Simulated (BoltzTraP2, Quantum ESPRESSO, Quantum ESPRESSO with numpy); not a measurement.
# InP: |S| of holes against n = N_ionised, fitted and tested on a withheld row

The database entry behind the starting cell differs from later determinations by our own check (0.1 to 0.3 % short, probably kX units), so it need not match the best structure at ambient conditions.

System: InP, 1 In and 1 P in the cell, space group F-43m. Cell as run: a = 4.144, b = 4.144, c = 4.144 Å, angles 60.0, 60.0, 60.0°, 2 atoms. From the study “InP: polar coupling, polarons and model mobilities”.

Method: DFT PBEsol, scalar-relativistic, plane waves, PseudoDojo norm-conserving pseudopotentials (Quantum ESPRESSO 7.5). Settings shared by all rows: cutoff 70 Ry, fixed occupations. The relaxation-time mobilities include in-scattering, computed again from the inputs after a first pass without it. The continuum model cannot tell whether a carrier traps itself on a few atoms, as holes do in many halides and oxides. Two models stand side by side: the polaron model dresses the carrier and counts polar modes alone, while the relaxation-time model keeps the bare mass and adds acoustic and impurity scattering, so their mobilities need not agree. Hellwarth's formula also reads low where kT is well under the phonon energy, by about 3kT/2ħω. These are closed-form models on parabolic, isotropic bands, good for trends.

Parabolic valleys; elastic rates added, polar scattering with in-scattering (Rode's ladder).

Computed values, one withheld:

| n = N_ionised (cm⁻³) | \|S\| of holes (μV/K) |
| --- | --- |
| 1.000e15 | 1086 |
| 1.000e16 | 888 |
| 1.000e17 | ? |
| 1.000e18 | 515 |
| 1.000e19 | 339 |
| 1.000e20 | 160 |

What |S| of holes should the row at n = N_ionised = 1.000e17 cm⁻³ hold? Fit a suitable law to the other rows.

**Law.** For a non-degenerate semiconductor the Seebeck coefficient moves by (k/e) ln 10 = 198 μV/K for each decade of carriers, a straight line in log10 n. Only rows with |S| over 200 μV/K (a picked bound, near the onset of degeneracy) and past any maximum of |S| are used. In symbols, S = c0 + c1 log10 n, with |S| of holes in μV/K.

**Fit.** Least squares on 4 rows: the means are 17 for log10 n and 707 for the value; the sums about the means are Sxx = 10 and Sxy = -1867. So c1 = Sxy/Sxx = -186.7 and c0 = 707 − c1 × 17 = 3880.9.

| n = N_ionised (cm⁻³) | log10 n | computed | fit | computed − fit |
| --- | --- | --- | --- | --- |
| 1.000e15 | 15 | 1086 | 1080.4 | 5.6 |
| 1.000e16 | 16 | 888 | 893.7 | -5.7 |
| 1.000e18 | 18 | 515 | 520.3 | -5.3 |
| 1.000e19 | 19 | 339 | 333.6 | 5.4 |

The slope is -187 μV/K a decade, 94 % of the non-degenerate 198.

**Prediction.** At n = N_ionised = 1.000e17 cm⁻³, log10 n = 17, so the law predicts 707.0 μV/K. The computed value is 696 μV/K, 11.0 below the prediction (1.6 % of it). The row lies between fitted rows, so this is an interpolation. The miss is 2 times the rms residual of the fit, 5.5.

Measured cost of this study's runs, whether or not they are used above (PBEsol, InP, 2 atoms), on shared hosts:

| program | run | k-mesh | cutoff | dense mesh | hardware | runs | wall time |
| --- | --- | --- | --- | --- | --- | --- | --- |
| Quantum ESPRESSO's pw.x | SCF | 6×6×6 | 70 Ry | – | 8 MPI ranks of Arm Neoverse V2 | 5 | 2.2 to 4.3 s each |
| Quantum ESPRESSO's pw.x | SCF | 8×8×8 | 70 Ry | – | 8 MPI ranks of Arm Neoverse V2 | 1 | 4.5 s |
| Quantum ESPRESSO's pw.x | states at fixed density | 20×20×20 | 70 Ry | 20×20×20 | 8 MPI ranks of Arm Neoverse V2 | 1 | 25 s |
| Quantum ESPRESSO's pw.x | bands at fixed density | – | 70 Ry | – | 8 MPI ranks of Arm Neoverse V2 | 7 | 1.4 to 21 s each |
| BoltzTraP2 | BoltzTraP2 interpolation and integration | – | – | 20×20×20 | 8 threads of Arm Neoverse V2 | 1 | 4 s |
| Quantum ESPRESSO's pw.x | relaxation of atoms | 6×6×6 | 70 Ry | – | 8 MPI ranks of Arm Neoverse V2 | 2 | 12 s each |
| Quantum ESPRESSO's ph.x | phonons by linear response | 8×8×8 | 70 Ry | – | 8 MPI ranks of Arm Neoverse V2 | 1 | 75 s |
| Quantum ESPRESSO's dynmat.x | zone-centre modes, IR and Raman | 8×8×8 | 70 Ry | – | 1 thread of Arm Neoverse V2 | 2 | 0.45 s each |

Each time is that of one step. Some steps read the files of earlier runs, which need not all be listed here.

[Hosts, paths, dates, database ids (printed as entryN), source tags and the programs' standing remarks are cut or masked in the printed files.]
